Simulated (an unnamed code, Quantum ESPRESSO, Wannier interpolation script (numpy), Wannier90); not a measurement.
# Berry curvature and Hall response of FeCo, part 4 of 4

Aim: the intrinsic anomalous Hall and Nernst conductivities of FeCo, and how far they are converged.

Quantum ESPRESSO and Wannier90; PBEsol, plane waves, spinors with spin–orbit coupling; Wannier interpolation.

So far. Step 9 (Sums over the zone): On the meshes from coarse to fine the spin Hall component z:xy at 300 K reads -35, -201 and -144 (hbar/e) S/cm. The last step changes it by about 40 %, so the sum is not converged.

**10. Spin Hall conductivity by postw90**

Level of this step: PBEsol plane-wave DFT on spinors with spin-orbit coupling, PseudoDojo norm-conserving fully relativistic potentials; Wannier interpolation, rigid bands, intrinsic parts; majority spin along the axis (Wannier90).

postw90 gives one component by its own formula, as a check of size and sign.

Contents of w.win:

```
(the same file with)
berry = true
berry_task = shc
shc_method = qiao
berry_kmesh = 18 18 12
shc_alpha = 2
shc_beta = 3
shc_gamma = 1
kubo_adpt_smr = false
kubo_smr_fixed_en_width = 0.1
fermi_energy_min = 17.5838
fermi_energy_max = 19.5838
fermi_energy_step = 0.1
```

Command:

```bash
> OMP_NUM_THREADS=1 mpirun -n 2 postw90.x w > shc.out
```

Output:

```text
[excerpt: banners, tables of k-points and intermediate centres left out]
                                    SYSTEM
                                    ------
                              Lattice Vectors (Ang)
                    a_1     1.416725  -2.007249   0.000000
                    a_2     1.416725   2.007249   0.000000
                    a_3     0.000000   0.000000   3.994520
                   Unit Cell Volume:      22.71859  (Ang^3)
                        Reciprocal-Space Vectors (Ang^-1)
                    b_1     2.217503  -1.565124   0.000000
                    b_2     2.217503   1.565124  -0.000000
                    b_3    -0.000000   0.000000   1.572951
 *----------------------------------------------------------------------------*
 |   Site       Fractional Coordinate          Cartesian Coordinate (Ang)     |
 +----------------------------------------------------------------------------+
 | fe   1   0.50000   0.50000   0.50000   |    1.41673   0.00000   1.99726    |
 | co   1   0.00000   0.00000   0.00000   |    0.00000   0.00000   0.00000    |
 *----------------------------------------------------------------------------*
 *-------------------------------- POSTW90 -----------------------------------*
 |  Number of Wannier Functions               :                36             |
 |  Number of electrons per state             :                 1             |
 |  Scissor shift applied to conduction bands :             0.000             |
 |  Number of valence bands                   :       not defined             |
 |  Fermi energy     :      21 steps from   17.584 to   19.584 eV             |
 |  Output verbosity (1=low, 5=high)          :                 1             |
 |  Timing Level (1=low, 5=high)              :                 1             |
[... cut ...]
 +----------------------------------------------------------------------------+
 | Completeness relation is fully satisfied [Eq. (B1), PRB 56, 12847 (1997)]  |
 +----------------------------------------------------------------------------+
 |                  b_k Vectors (Ang^-1) and Weights (Ang^2)                  |
 |                  ----------------------------------------                  |
 |            No.         b_k(x)      b_k(y)      b_k(z)        w_b           |
 |            ---        --------------------------------     --------        |
 +----------------------------------------------------------------------------+
 |                           b_k Directions (Ang^-1)                          |
 |                           -----------------------                          |
 |            No.           x           y           z                         |
 |            ---        --------------------------------                     |
 +----------------------------------------------------------------------------+
 Reading restart information from file w.chk :
 written on   at 21:24:34 ... done
 Reading overlaps from w.mmn in get_AA_R
 Reading spin matrices from w.spn in get_SS_R : Created
 Reading spin matrices from w.spn in get_SHC_R : Created
 Reading overlaps from w.mmn in get_SHC_R
 Properties calculated in module  b e r r y
   * Spin Hall Conductivity
     Qiao's SHC (Phys.Rev.B 98.214402)
     Fermi energy scan
 Calculation started
   k-points       wall      diff
 Interpolation grid: 18 18 12
 Using fixed smearing
       fixed smearing width    0.100 eV
 Output data files related to Spin Hall conductivity:
   * w-shc-fermiscan.dat
 All done: postw90 exiting
```

The component asked for, x:yz, has its spin off the axis of the moments.

T = 0 K, mesh [18, 18, 12]. Spin Hall conductivity, x:yz against shift of the Fermi energy, zero at the Fermi energy typed for the model:

```tsv
shift of the Fermi energy (eV)	spin Hall conductivity, x:yz ((hbar/e) S/cm)
-1.000	-46.1
-0.900	71.7
-0.800	198
-0.700	114
-0.600	273
-0.500	229
-0.400	412
-0.300	352
-0.200	129
-0.100	250
0.000	251
0.100	951
0.200	445
0.300	683
0.400	1354
0.500	505
0.600	486
0.700	191
0.800	149
0.900	199
1.000	87.7
```

The scan is centred on the Fermi energy typed for the model. At zero temperature and on this coarse mesh it is a rough check: at zero shift it gives 251, and the dense sum at 300 K gave 834 for this component, at a Fermi energy moved by -32 meV. The two also damp close pairs of states differently (0.1 and 0.02 eV), which matters where spin–orbit splittings are that small.

**11. A check by hand**

The volume an atom is 11.36 Å³, and its cube root, d = 2.25 Å, serves as a length scale. One conductance quantum over that length gives (e²/h)/d = 3.874×10⁻⁵ S / 2.25×10⁻⁸ cm = 1722 S/cm. The computed -835 S/cm is -0.48 of that. For a sample with a resistivity of 50 μΩ cm (σ = 2×10⁴ S/cm, a value assumed for the example) the Hall angle would be -835/20000 = -4.2 %.

**12. What came out**

| Item | Value |
| --- | --- |
| state | ferromagnetic |
| anomalous Hall conductivity at 300 K (yz, zx, xy) | 0, 0, -835 S/cm |
| anomalous Nernst conductivity at 300 K (yz, zx, xy) | 0, 0, 0.99 A/(m K) |
| spin Hall conductivity z:xy (spin:current,field) at 300 K | -144 (hbar/e) S/cm |
| Wannier functions | 36, miss along the path 13 meV r.m.s. near the Fermi energy |

At 300 K the intrinsic Hall conductivity along the spin axis is -835 S/cm. The spin Hall conductivity z:xy is -144 (hbar/e) S/cm (in doubt, see below). Within ±1.0 eV this spin Hall component is largest in size, about 354, with the Fermi energy shifted by -0.85 eV, and it changes sign in that range; away from zero shift the mesh wasn't checked. In doubt: the spin Hall value (not converged in the mesh; on the coarsest mesh the averaging over the point group removed a part that isn't small against it). A shift of the Fermi energy by ±0.1 eV moves the largest component between -1078 and -577 S/cm, so doping, disorder or another functional can change it much. The Nernst value follows the slope of the Hall curve: the Mott formula on that slope gives 1.2 A/(m K) against 0.99 from the full integral. The curvature on the map reaches about 155 Å². The search found 4 touching points with a Chern number within 0.2 eV of the Fermi energy; their charges sum to +0. In the results only the spin Hall component with the spin along the moments is given; where spin–orbit splittings are small, it also hangs on the damping of close pairs (0.02 eV here). Only the intrinsic part is computed; wherever there are carriers, scattering adds side-jump and skew parts of either sign. The typed magnetic state was kept; it was not shown to be the lowest, and a real sample may order otherwise. The cell comes from a database of computed structures and need not be a phase that has been made.

[Logs and program files are shortened in this print: banners, set-up blocks, solver, clock and traceback lines can be left out without a mark of their own.]

[Logs are printed without paths, hosts, clocks, repeated set-up lines and the standing remarks that a program may print on its own settings, such as how far it seeks lower states.]

[Hosts, paths, dates, database ids (printed as entryN), source tags and the programs' standing remarks are cut or masked in the printed files.]

[Where a cell is said to come from a database of computed structures, the database is the Materials Project.]

[Lattice constants of own cells that a recipe calls measured were typed without a cited source.]

[This study's Quantum ESPRESSO runs used version 7.5.]
